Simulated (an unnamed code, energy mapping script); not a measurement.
# FeSb: J from the energies of magnetic orders

Wanted: the magnetic order of FeSb, its couplings and an estimate of its ordering temperature, by PBEsol.

Calculated with the unnamed code; PBEsol, broyden mixing with step 0.1; plane waves, collinear spin, no spin–orbit coupling.

The database entry behind the starting cell differs from later determinations by our own check (0.1 to 0.3 % short, probably kX units), so it need not match the best structure at ambient conditions.

In doubt: warnings of the run leave room for a lower electronic state (step 5), so energies may not be the lowest and differences between runs may mislead.

**1. Set-up**

The structure is hexagonal, space group P6_3/mmc (No. 194). The conventional cell has a = 4.060 Å, b = 4.060 Å, c = 5.130 Å, α = 90.00°, β = 90.00°, γ = 120.00°. Nearest to Fe lie 2 Fe at 2.56 Å and 6 Sb at 2.67 Å. Sb has 6 Fe at 2.67 Å nearest. Farther neighbours are not listed.

Coordinates:

```cif
data_structure
_symmetry_space_group_name_H-M 'P6_3/mmc'
_symmetry_Int_Tables_number 194
_cell_length_a 4.0600
_cell_length_b 4.0600
_cell_length_c 5.1300
_cell_angle_alpha 90.000
_cell_angle_beta 90.000
_cell_angle_gamma 120.000
_cell_volume 73.23
loop_
_atom_site_label
_atom_site_type_symbol
_atom_site_symmetry_multiplicity
_atom_site_Wyckoff_symbol
_atom_site_fract_x
_atom_site_fract_y
_atom_site_fract_z
_atom_site_occupancy
Fe1 Fe 2 a 0.00000 0.00000 0.00000 1
Sb1 Sb 2 c 0.33333 0.66667 0.25000 1
```

No correction acts on the open shell here, which makes this the cheap baseline. Settings are also changed on purpose: broyden mixing with step 0.1.

**2. Parallel start in cell A (4 atoms)**

Each cell gets its own parallel run on the same mesh, so that most of the mesh error cancels in the differences.

Input file input.yaml:

```yaml
crystal:
  lattice:
    - [4.06, 0.0, 0.0]
    - [-2.03, 3.516063139, 0.0]
    - [0.0, 0.0, 5.13]
  atoms:
    - { symbol: Fe, position: [0.0, 0.0, 0.0], spin: 2.8 }
    - { symbol: Fe, position: [0.0, 0.0, 0.5], spin: 2.8 }
    - { symbol: Sb, position: [0.333333333, 0.666666667, 0.25] }
    - { symbol: Sb, position: [0.666666667, 0.333333333, 0.75] }
magnetization:
  spin_polarized: true
kpoints:
  mp_grid: { grid: [11, 11, 8] }
hamiltonian:
  xc: pbesol
scf:
  occupations: { method: fermi_dirac, width: 0.1 }
  mixing: { algorithm: broyden, beta: 0.1 }
output:
  eigenvalues: true
```

Command:

```bash
$ dft run input.yaml --threads 4 --pin off --max-ram 8192MiB --backend cpu --events-out ev --progress --plain --runs-dir out
```

Numbers of over 12 decimals in the logs are rounded to 6 here.

The program printed:

```text
Engine: dft, aarch64-unknown-linux-gnu
Pseudopotentials: kind: paw
Pseudopotential: Fe, paw, valence charge 16, recommended cutoff 420 eV (normal), Fe.paw
Pseudopotential: Sb, paw, valence charge 15, recommended cutoff 420 eV (normal), Sb.paw
Functional definition: PBEsol
  exchange = pbesol_x
  correlation = pbesol_c
Crystal: 4 atoms, lattice volume = 73.232 Å³
Basis set: ecut = 420 eV, 1421 PW (Γ)
Bands: 41, of which v1, the nominal top of the filled ones, is band 31 counted from 1 (30 counted from 0)
Symmetry: 24 space group operations
Space group: P63/mmc (ITA 194), of the structure as read, at distance tolerance 4.2e-5 Å
Magnetic group: BNS 194.263 (UNI 1493), of the structure as read, at distance tolerance 4.2e-5 Å
k-points: 80 of 968
Non-local potential: Fe, projectors of the file, l = 0: 3, l = 1: 2, l = 2: 3, l = 3: 1
Non-local potential: Sb, projectors of the file, l = 0: 2, l = 1: 2, l = 2: 2, l = 3: 2
PAW form: soft (Blöchl's): semilocal exchange-correlation on the pseudo side does not see the compensation charge
PAW frozen core: Fe, regenerated for the run's functional, and the local potential with it (the file was generated under x = pbe(κ = 0.804, μ = 0.219515), c = pbe(β = 0.066725))
PAW frozen core: Sb, regenerated for the run's functional, and the local potential with it (the file was generated under x = pbe(κ = 0.804, μ = 0.219515), c = pbe(β = 0.066725))
PAW one-centre angular grid: Fe, 590 points (default); XC on 64 Gauss nodes
PAW one-centre angular grid: Sb, 590 points (default); XC on 64 Gauss nodes
Initial density: superposition of atomic densities (chi_scale 0.1, normalization cell)
Starting moments: Σ|m| = 5.6 μB on 2 of 4 sites
Initial wavefunctions: pseudopotential atomic-orbital guess
Functional: x = pbesol(κ = 0.804, μ = 0.123457), c = pbesol(β = 0.046)
iter 1 solved again at ethr=1.95e-3 eV; its pass at ethr=3.10e-3 eV (dr2=1.21e0 eV) is discarded
SCF iter   1: F=—  HF=-21712.224139 eV  |F-HF|=—  |Δ(HF+E_count)|=         —  Δρ=4.63e-2 (↑4.63e-2 ↓3.55e-2)  dr2=1.22e0  dr2_m=8.84e-1  M=3.856 μB ∫|m|=4.389 μB  β_m=0.32  ethr=1.95e-3  ⟨swp⟩=1.2  Hψ=33877  notcnv=0
Mixer restart at iter 1: flushing history
preconditioner: auto → Kerker (q_TF=auto, 2.654 Å⁻¹)  [metal: Δε(μ)=0.004 eV  Ē_g=18.323 eV  σ=0.100 eV  W_gap=0.01  n_scr=22 (ndim 8)  ℏωp=29.4 eV  f_vac=0.000  D(μ)=5.13/eV (n_scr^D=52)]
spin=Collinear: Kerker preconditioning applied to the charge; magnetization (m = ρ↑ − ρ↓) channel mixes plain (no charge-response kernel on spin).
SCF iter   2: F=—  HF=-21712.386678 eV  |F-HF|=—  |Δ(HF+E_count)|=   1.63e-1  Δρ=3.64e-2 (↑3.64e-2 ↓3.14e-2)  dr2=1.17e0  dr2_m=5.70e-1  M=3.684 μB ∫|m|=4.244 μB  β_m=0.40  ethr=1.95e-3  ⟨swp⟩=1.0  Hψ=6560  notcnv=0  κ⁻¹=1.0e0(r=1)
SCF iter   3: F=—  HF=-21712.870710 eV  |F-HF|=—  |Δ(HF+E_count)|=   4.84e-1  Δρ=2.03e-2 (↑1.44e-2 ↓2.03e-2)  dr2=1.21e0  dr2_m=6.88e-2  M=3.222 μB ∫|m|=3.840 μB  β_m=0.40  ethr=1.89e-3  ⟨swp⟩=1.5  Hψ=7145  notcnv=0  κ⁻¹=8.0e-4(r=2)
SCF iter   4: F=—  HF=-21713.929352 eV  |F-HF|=—  |Δ(HF+E_count)|=    1.06e0  Δρ=1.51e-2 (↑1.51e-2 ↓1.31e-2)  dr2=2.68e-1  dr2_m=2.91e-2  M=2.651 μB ∫|m|=3.051 μB  β_m=0.40  ethr=1.89e-3  ⟨swp⟩=3.6  Hψ=14706  notcnv=0  defer=102  κ⁻¹=5.2e-6(r=3)
SCF iter   5: F=—  HF=-21713.708831 eV  |F-HF|=—  |Δ(HF+E_count)|=         —  Δρ=1.43e-2 (↑9.50e-3 ↓1.43e-2)  dr2=1.56e-1  dr2_m=4.10e-2  M=2.534 μB ∫|m|=2.954 μB  β_m=0.40  ethr=4.32e-4  ⟨swp⟩=1.9  Hψ=8493  notcnv=0  defer=267
Mixer restart at iter 5: flushing history
SCF iter   6: F=—  HF=-21713.727628 eV  |F-HF|=—  |Δ(HF+E_count)|=   1.88e-2  Δρ=1.21e-2 (↑8.29e-3 ↓1.21e-2)  dr2=1.26e-1  dr2_m=3.27e-2  M=2.594 μB ∫|m|=3.047 μB  β_m=0.40  ethr=2.51e-4  ⟨swp⟩=2.0  Hψ=7475  notcnv=0  defer=282  κ⁻¹=1.0e0(r=1)
SCF iter   7: F=—  HF=-21713.781443 eV  |F-HF|=—  |Δ(HF+E_count)|=   5.38e-2  Δρ=5.53e-3 (↑5.53e-3 ↓5.15e-3)  dr2=5.85e-2  dr2_m=1.14e-2  M=2.815 μB ∫|m|=3.376 μB  β_m=0.40  ethr=2.03e-4  ⟨swp⟩=2.0  Hψ=12676  notcnv=0  defer=281  κ⁻¹=7.5e-3(r=2)
[...]
SCF iter  21: F=—  HF=-21713.858205 eV  |F-HF|=—  |Δ(HF+E_count)|=   5.23e-7  Δρ=2.27e-5 (↑2.27e-5 ↓1.86e-5)  dr2=4.83e-7  dr2_m=3.81e-8  M=3.031 μB ∫|m|=3.613 μB  β_m=0.40  ethr=1.01e-9  ⟨swp⟩=2.0  Hψ=8833  notcnv=0  defer=269  κ⁻¹=7.2e-6(r=8)
SCF iter  22: F=—  HF=-21713.858203 eV  |F-HF|=—  |Δ(HF+E_count)|=   1.31e-6  Δρ=1.95e-5 (↑1.95e-5 ↓1.44e-5)  dr2=2.81e-7  dr2_m=3.24e-8  M=3.031 μB ∫|m|=3.612 μB  β_m=0.40  ethr=7.79e-10  ⟨swp⟩=2.1  Hψ=10939  notcnv=0  defer=269  κ⁻¹=2.2e-6(r=8)
SCF iter  23: F=—  HF=-21713.858208 eV  |F-HF|=—  |Δ(HF+E_count)|=   4.60e-6  Δρ=1.08e-5 (↑1.08e-5 ↓1.06e-5)  dr2=5.15e-8  dr2_m=4.96e-8  M=3.031 μB ∫|m|=3.612 μB  β_m=0.40  ethr=4.52e-10  ⟨swp⟩=2.2  Hψ=11723  notcnv=0  defer=269  κ⁻¹=4.5e-6(r=8)
SCF iter  24: F=—  HF=-21713.858208 eV  |F-HF|=—  |Δ(HF+E_count)|=   4.32e-8  Δρ=7.61e-6 (↑7.61e-6 ↓6.54e-6)  dr2=3.75e-8  dr2_m=1.26e-8  M=3.030 μB ∫|m|=3.612 μB  β_m=0.40  ethr=8.30e-11  ⟨swp⟩=2.0  Hψ=11547  notcnv=0  defer=269  κ⁻¹=2.2e-5(r=8)
SCF iter  25: F=—  HF=-21713.858208 eV  |F-HF|=—  |Δ(HF+E_count)|=   5.91e-7  Δρ=4.94e-6 (↑4.94e-6 ↓4.55e-6)  dr2=2.20e-8  dr2_m=2.25e-9  M=3.030 μB ∫|m|=3.612 μB  β_m=0.40  ethr=6.04e-11  ⟨swp⟩=2.0  Hψ=11337  notcnv=0  defer=269  κ⁻¹=4.3e-4(r=8)
SCF iter  26: F=—  HF=-21713.858208 eV  |F-HF|=—  |Δ(HF+E_count)|=   1.31e-7  Δρ=4.60e-6 (↑4.09e-6 ↓4.60e-6)  dr2=2.08e-8  dr2_m=1.53e-9  M=3.030 μB ∫|m|=3.612 μB  β_m=0.40  ethr=3.55e-11  ⟨swp⟩=2.0  Hψ=11422  notcnv=0  defer=269  κ⁻¹=1.9e-4(r=8)
SCF iter  27: F=—  HF=-21713.858209 eV  |F-HF|=—  |Δ(HF+E_count)|=   8.72e-8  Δρ=4.79e-6 (↑3.46e-6 ↓4.79e-6)  dr2=1.78e-8  dr2_m=1.96e-9  M=3.030 μB ∫|m|=3.612 μB  β_m=0.40  ethr=3.36e-11  ⟨swp⟩=2.2  Hψ=10296  notcnv=0  defer=269  κ⁻¹=1.3e-4(r=8)
SCF iter  28: F=—  HF=-21713.858209 eV  |F-HF|=—  |Δ(HF+E_count)|=   2.17e-7  Δρ=2.97e-6 (↑2.53e-6 ↓2.97e-6)  dr2=2.93e-9  dr2_m=3.01e-9  M=3.030 μB ∫|m|=3.611 μB  β_m=0.40  ethr=2.86e-11  ⟨swp⟩=2.6  Hψ=12679  notcnv=0  defer=269  κ⁻¹=1.6e-4(r=8)
SCF iter  29: F=—  HF=-21713.858209 eV  |F-HF|=—  |Δ(HF+E_count)|=   1.19e-8  Δρ=1.81e-6 (↑1.63e-6 ↓1.81e-6)  dr2=2.31e-9  dr2_m=4.01e-10  M=3.030 μB ∫|m|=3.612 μB  β_m=0.40  ethr=4.72e-12  ⟨swp⟩=2.7  Hψ=12102  notcnv=0  defer=269  κ⁻¹=5.8e-4(r=8)
SCF iter  30: F=-21713.858209 eV  HF=-21713.858209 eV  |F-HF|=2.10e-8  |Δ(HF+E_count)|=   2.19e-8  Δρ=6.94e-6 (↑6.94e-6 ↓4.45e-6)  dr2=5.97e-9  dr2_m=2.14e-8  M=3.030 μB ∫|m|=3.611 μB  ethr=3.73e-12  ⟨swp⟩=6.6  Hψ=25446  notcnv=0
SCF 1 converged in 30 iterations: F = -21713.858209 eV  dr2 = 5.97e-9
  greatest PAW one-centre occupation: 1.002 electrons in one spin orbital (limit 2), on the Fe atom at site 1 (counted from 0), in its partial waves of l = 1
this state was not tested for a lower state beside it, because the mixer in use, unlike msr1, does not test its closes by its own steps (another_mixer; see scf.mixing.algorithm and scf.lower_state_search)
SCF converged after 30 iterations
Magnetization: 3.0295 μB (32.5148 up, 29.4852 down)
Absolute magnetization: 3.6129 μB (∫|ρ↑−ρ↓|, with the PAW one-centre terms)
Spin contamination: 0.1135 ħ² per cell (⟨S²⟩ above its minimum at these occupations)
Per-site moments (μB) at R_I (Å): [(1.623629, 1.0580625), (1.623629, 1.0580625), (-0.064609, 1.102181), (-0.064609, 1.102181)]
Free energy (F): -21713.858209 eV
Harris-Foulkes:  -21713.858209 eV  (|F-HF|=2.10e-8)
Internal energy: -21713.705935 eV  (E = F + TS)
E sigma→0 (E₀):  -21713.782072 eV
Entropy (-TS):   -0.152274 eV (-38.069 meV/atom)
Fermi energy:    14.120542 eV
--- Per-component energies (eV) ---
  E_band       = -768.088519
  E_kinetic    = 1121.114179
  E_local      = -7980.448364  (includes V_loc(G=0)·N_el)
  E_nonlocal   = 1174.817475
  E_hartree    = 3504.086092
  E_xc         = -509.140855
  E_vxc        = -496.260352  (∫ρ·V_xc dr)
  E_paw        = -11676.178689  (= ΣΔE_a)
  E_vpaw       = -1595.492371  (= ΣTr[D̂ρ^β])
  E_aug_tail   = 0.001676  (compensation charges beyond the density's cutoff)
  E_ewald      = -7348.979566
  E_core_change = 1.022117  (= ΣΔE_core)
  E_smearing   = -0.152274  (= −TS)
  E_closure    = 0.000000  (closes the sum)
  Σ components = -21713.858209   (vs F -21713.858209, Δ=0.00e0)
--- Band table (eV; the first three rows and the last of 160) ---
  k-point 0 ↑: bands = [... 27 lower, 12.4529, 13.0879, 13.0879, 14.7258, 14.7258, 14.8480, 16.9176, 16.9176, ... 6 higher]
  k-point 1 ↑: bands = [... 27 lower, 12.3317, 12.9544, 12.9544, 14.6968, 14.9537, 14.9537, 16.9050, 16.9050, ... 6 higher]
  k-point 2 ↑: bands = [... 27 lower, 11.9985, 12.7133, 12.7133, 14.3782, 15.4475, 15.4475, 16.4977, 16.8529, ... 6 higher]
  k-point 79 ↓: bands = [... 27 lower, 13.5123, 13.9075, 13.9075, 14.4832, 14.4832, 14.7714, 14.7714, 18.9306, ... 6 higher]
```

The job ended after 16 s (4 threads of Arm Neoverse V2, shared host; peak memory 0.63 GiB).

Spin moment in the sphere by atom:

```
atom  spin moment in the sphere (μB)
 Fe1                            1.62
 Fe2                            1.62
 Sb3                           -0.06
 Sb4                           -0.06
```

The run ends ferromagnetic.

**3. Order 2: compensated +−, cell A of 4 atoms**

This order reverses 2 of the 2 neighbours at 2.56 Å and 0 of the 6 neighbours at 4.06 Å, counted for an average magnetic atom.

input.yaml: that of step 2 with these lines changed.

```diff
@@ -7,3 +7,3 @@
     - { symbol: Fe, position: [0.0, 0.0, 0.0], spin: 2.8 }
-    - { symbol: Fe, position: [0.0, 0.0, 0.5], spin: 2.8 }
+    - { symbol: Fe, position: [0.0, 0.0, 0.5], spin: -2.8 }
     - { symbol: Sb, position: [0.333333333, 0.666666667, 0.25] }
```

The program printed:

```text
[...]
Crystal: 4 atoms, lattice volume = 73.232 Å³
Basis set: ecut = 420 eV, 1421 PW (Γ)
Bands: 41, of which v1, the nominal top of the filled ones, is band 31 counted from 1 (30 counted from 0)
Symmetry: 12 space group operations
[...]
k-points: 110 of 968
[...]
Starting moments: Σ|m| = 5.6 μB on 2 of 4 sites
Starting magnetic order: altermagnet, g-wave, bulk spin-momentum locking; spin-degenerate planes through Γ normal to [0 0 1], [1 -1 0], [1 2 0], [2 1 0] of the run's lattice
[...]
SCF iter  46: F=-21713.858209 eV  HF=-21713.858209 eV  |F-HF|=1.35e-9  |Δ(HF+E_count)|=   3.52e-8  Δρ=9.65e-7 (↑9.65e-7 ↓9.16e-7)  dr2=1.93e-9  dr2_m=1.26e-10  M=3.030 μB ∫|m|=3.611 μB  ethr=1.24e-12  ⟨swp⟩=3.0  Hψ=23608  notcnv=0
SCF 1 converged in 46 iterations: F = -21713.858209 eV  dr2 = 1.93e-9
[...]
WARN: the starting moments were not kept: 1 of 2 ended reversed and 1 kept their direction, counting a site from 0.1 μB. The largest reversed, site 1 (counted from 0, in the order of the report's site_moments_mub), started with -2.8 μB and closes at +1.6e0 μB in its sphere. The starting moments cancel, and the net magnetisation is 3.1e0 μB in size, over 0.1 of its absolute magnetisation of 3.6e0 μB. The SCF closed on [...]
[...]
SCF converged after 46 iterations
Magnetization: 3.0296 μB (32.5148 up, 29.4852 down)
Absolute magnetization: 3.6131 μB (∫|ρ↑−ρ↓|, with the PAW one-centre terms)
[...]
Per-site moments (μB) at R_I (Å): [(1.623701, 1.0580625), (1.623689, 1.0580625), (-0.064610, 1.102181), (-0.064610, 1.102181)]
Free energy (F): -21713.858209 eV
[...]
Internal energy: -21713.705934 eV  (E = F + TS)
E sigma→0 (E₀):  -21713.782071 eV
Entropy (-TS):   -0.152275 eV (-38.069 meV/atom)
Fermi energy:    14.120530 eV
[...]
--- Band table (eV; the first three rows and the last of 220) ---
  k-point 0 ↑: bands = [... 27 lower, 12.4528, 13.0878, 13.0878, 14.7258, 14.7258, 14.8479, 16.9175, 16.9175, ... 6 higher]
  k-point 1 ↑: bands = [... 27 lower, 12.3317, 12.9544, 12.9544, 14.6967, 14.9537, 14.9537, 16.9050, 16.9050, ... 6 higher]
  k-point 2 ↑: bands = [... 27 lower, 11.9984, 12.7132, 12.7132, 14.3781, 15.4475, 15.4475, 16.4977, 16.8528, ... 6 higher]
  k-point 109 ↓: bands = [... 27 lower, 13.5123, 13.9075, 13.9075, 14.4832, 14.4832, 14.7714, 14.7714, 18.9306, ... 6 higher]
```

Run time: 34 s. Hardware: 4 threads; peak memory 0.75 GiB; 2.2 min of CPU time.

Spin moment in the sphere by atom:

```csv
atom,spin moment in the sphere (μB)
Fe1,1.62
Fe2,1.62
Sb3,-0.06
Sb4,-0.06
```

The run ends ferromagnetic, not as typed: a moment turned or collapsed in the SCF or in the program's search for a lower state.

**4. Run 3 (parallel; cell B, 8 atoms)**

The parallel order again, as the reference for this cell.

input.yaml, the sections that differ from step 3:

```yaml
crystal:
  lattice:
    - [4.06, 0.0, 0.0]
    - [2.03, -3.516063139, -5.13]
    - [2.03, 3.516063139, -5.13]
  atoms:
    - { symbol: Fe, position: [0.0, 0.0, 0.0], spin: 2.8 }
    - { symbol: Fe, position: [0.5, 0.5, 0.5], spin: 2.8 }
    - { symbol: Fe, position: [0.25, 0.75, 0.75], spin: 2.8 }
    - { symbol: Fe, position: [0.75, 0.25, 0.25], spin: 2.8 }
    - { symbol: Sb, position: [0.125, 0.541666666, 0.208333334] }
    - { symbol: Sb, position: [0.625, 0.041666667, 0.708333333] }
    - { symbol: Sb, position: [0.875, 0.458333333, 0.791666666] }
    - { symbol: Sb, position: [0.375, 0.958333333, 0.291666666] }
kpoints:
  mp_grid: { grid: [10, 10, 10] }
# magnetization, hamiltonian, scf, output: as in step 3
```

The program printed:

```text
[...]
Crystal: 8 atoms, lattice volume = 146.464 Å³
Basis set: ecut = 420 eV, 2857 PW (Γ)
Bands: 82, of which v1, the nominal top of the filled ones, is band 62 counted from 1 (61 counted from 0)
Symmetry: 16 space group operations
[...]
k-points: 171 of 1000
[...]
Starting moments: Σ|m| = 11.2 μB on 4 of 8 sites
[...]
k-point 0 ↑: bands = [... 58 lower, 12.6127, 12.6127, 13.0894, 13.0895, 14.6052, 14.6052, 14.7258, 14.7259, ... 16 higher]
  k-point 1 ↑: bands = [... 58 lower, 12.6662, 12.7448, 13.0618, 13.0642, 14.3523, 14.5398, 14.6746, 14.8105, ... 16 higher]
  k-point 2 ↑: bands = [... 58 lower, 12.8300, 12.9783, 12.9792, 12.9946, 14.1465, 14.2007, 14.5518, 14.7098, ... 16 higher]
  k-point 170 ↓: bands = [... 58 lower, 14.1247, 14.1247, 14.1477, 14.1477, 14.6615, 14.6615, 15.0260, 15.0260, ... 16 higher]
[key lines of the parts left out:]
SCF converged after 25 iterations
Magnetization: 6.0454 μB (65.0227 up, 58.9773 down)
Free energy (F): -43427.716669 eV
Fermi energy:    14.120621 eV
```

Run time: 2.6 min. Hardware: 4 threads; peak memory 2.6 GiB.

The run ends ferromagnetic. For each magnetic atom its energy differs from the parallel run of the first cell by -0.21 meV, an error that one common reference would have brought in.

**5. Compensated +−+− start in cell B (8 atoms)**

This order reverses 1 of the 2 neighbours at 2.56 Å and 4 of the 6 neighbours at 4.06 Å, counted for an average magnetic atom.

input.yaml, the sections that differ from step 4:

```yaml
crystal:
  lattice:
    - [4.06, 0.0, 0.0]
    - [2.03, -3.516063139, -5.13]
    - [2.03, 3.516063139, -5.13]
  atoms:
    - { symbol: Fe, position: [0.0, 0.0, 0.0], spin: 2.8 }
    - { symbol: Fe, position: [0.5, 0.5, 0.5], spin: -2.8 }
    - { symbol: Fe, position: [0.25, 0.75, 0.75], spin: 2.8 }
    - { symbol: Fe, position: [0.75, 0.25, 0.25], spin: -2.8 }
    - { symbol: Sb, position: [0.125, 0.541666666, 0.208333334] }
    - { symbol: Sb, position: [0.625, 0.041666667, 0.708333333] }
    - { symbol: Sb, position: [0.875, 0.458333333, 0.791666666] }
    - { symbol: Sb, position: [0.375, 0.958333333, 0.291666666] }
# magnetization, kpoints, hamiltonian, scf, output: as in step 4
```

The program printed:

```text
[...]
Crystal: 8 atoms, lattice volume = 146.464 Å³
Basis set: ecut = 420 eV, 2857 PW (Γ)
Bands: 82, of which v1, the nominal top of the filled ones, is band 62 counted from 1 (61 counted from 0)
Symmetry: 4 space group operations
[...]
k-points: 171 of 1000 (time reversal used)
[...]
Starting moments: Σ|m| = 11.2 μB on 4 of 8 sites
[...]
k-point 0 ↑: bands = [... 58 lower, 13.5467, 13.7190, 14.1033, 14.5787, 14.7357, 14.7446, 15.1277, 15.4074, ... 16 higher]
  k-point 1 ↑: bands = [... 58 lower, 13.5329, 13.7192, 14.1038, 14.4771, 14.7251, 14.7265, 15.0844, 15.5569, ... 16 higher]
  k-point 2 ↑: bands = [... 58 lower, 13.5222, 13.7324, 14.0991, 14.2945, 14.6550, 14.7050, 15.0978, 15.3882, ... 16 higher]
  k-point 170 ↓: bands = [... 58 lower, 13.3988, 13.5805, 13.6507, 13.6988, 13.9175, 14.0721, 14.5330, 14.7327, ... 16 higher]
[key lines of the parts left out:]
SCF converged after 29 iterations
Magnetization: 0.0000 μB (62.0000 up, 62.0000 down)
Free energy (F): -43427.596450 eV
Fermi energy:    14.144380 eV
```

Run time: 5.2 min. Hardware: 4 threads; peak memory 2.7 GiB.

The run ends antiferromagnetic, 27.01 meV a magnetic atom above the parallel order of its cell (energies taken at zero occupation width, not the printed F).

**6. Uncompensated +++− start in cell B (8 atoms)**

Reversing part of the moments probes the couplings between the two sets.

input.yaml: that of step 5 with these lines changed.

```diff
@@ -7,3 +7,3 @@
     - { symbol: Fe, position: [0.0, 0.0, 0.0], spin: 2.8 }
-    - { symbol: Fe, position: [0.5, 0.5, 0.5], spin: -2.8 }
+    - { symbol: Fe, position: [0.5, 0.5, 0.5], spin: 2.8 }
     - { symbol: Fe, position: [0.25, 0.75, 0.75], spin: 2.8 }
```

The program printed:

```text
Engine: dft, aarch64-unknown-linux-gnu
Pseudopotentials: kind: paw
Pseudopotential: Fe, paw, valence charge 16, recommended cutoff 420 eV (normal), Fe.paw
Pseudopotential: Sb, paw, valence charge 15, recommended cutoff 420 eV (normal), Sb.paw
Functional definition: PBEsol
  exchange = pbesol_x
  correlation = pbesol_c
Crystal: 8 atoms, lattice volume = 146.464 Å³
Basis set: ecut = 420 eV, 2857 PW (Γ)
Bands: 82, of which v1, the nominal top of the filled ones, is band 62 counted from 1 (61 counted from 0)
Symmetry: 4 space group operations
[...]
SCF iter  39: F=—  HF=-43427.523711 eV  |F-HF|=—  |Δ(HF+E_count)|=   1.01e-2  Δρ=7.39e-3 (↑7.39e-3 ↓7.27e-3)  dr2=2.30e-3  dr2_m=7.09e-2  M=3.379 μB ∫|m|=6.676 μB  β_m=0.40  ethr=3.91e-7  ⟨swp⟩=2.9  Hψ=88921  notcnv=0  defer=3251  κ⁻¹=6.3e-7(r=7)
SCF iter  40: F=—  HF=-43427.574774 eV  |F-HF|=—  |Δ(HF+E_count)|=         —  Δρ=1.56e-2 (↑1.56e-2 ↓1.48e-2)  dr2=4.57e-3  dr2_m=3.07e-1  M=4.056 μB ∫|m|=6.362 μB  β_m=0.40  ethr=3.91e-7  ⟨swp⟩=3.0  Hψ=104837  notcnv=0  defer=3249
Mixer restart at iter 40: flushing history
Error: SIGTERM received: cancelled by the caller after 40 completed SCF iterations
```

Run time: 6.2 min. Hardware: 4 threads; peak memory 3.8 GiB.

The run was stopped unfinished when the time set aside for it ran out, so what it printed is not taken as a result.

(Part 1 of 2 ends here.)

[Logs and program files are shortened in this print: banners, set-up blocks, solver, clock and traceback lines can be left out without a mark of their own.]

[Logs are printed without paths, hosts, clocks, repeated set-up lines and the standing remarks that a program may print on its own settings, such as how far it seeks lower states.]

[Hosts, paths, dates, database ids (printed as entryN), source tags and the programs' standing remarks are cut or masked in the printed files.]

[Where a cell is said to come from a database of computed structures, the database is the Materials Project.]
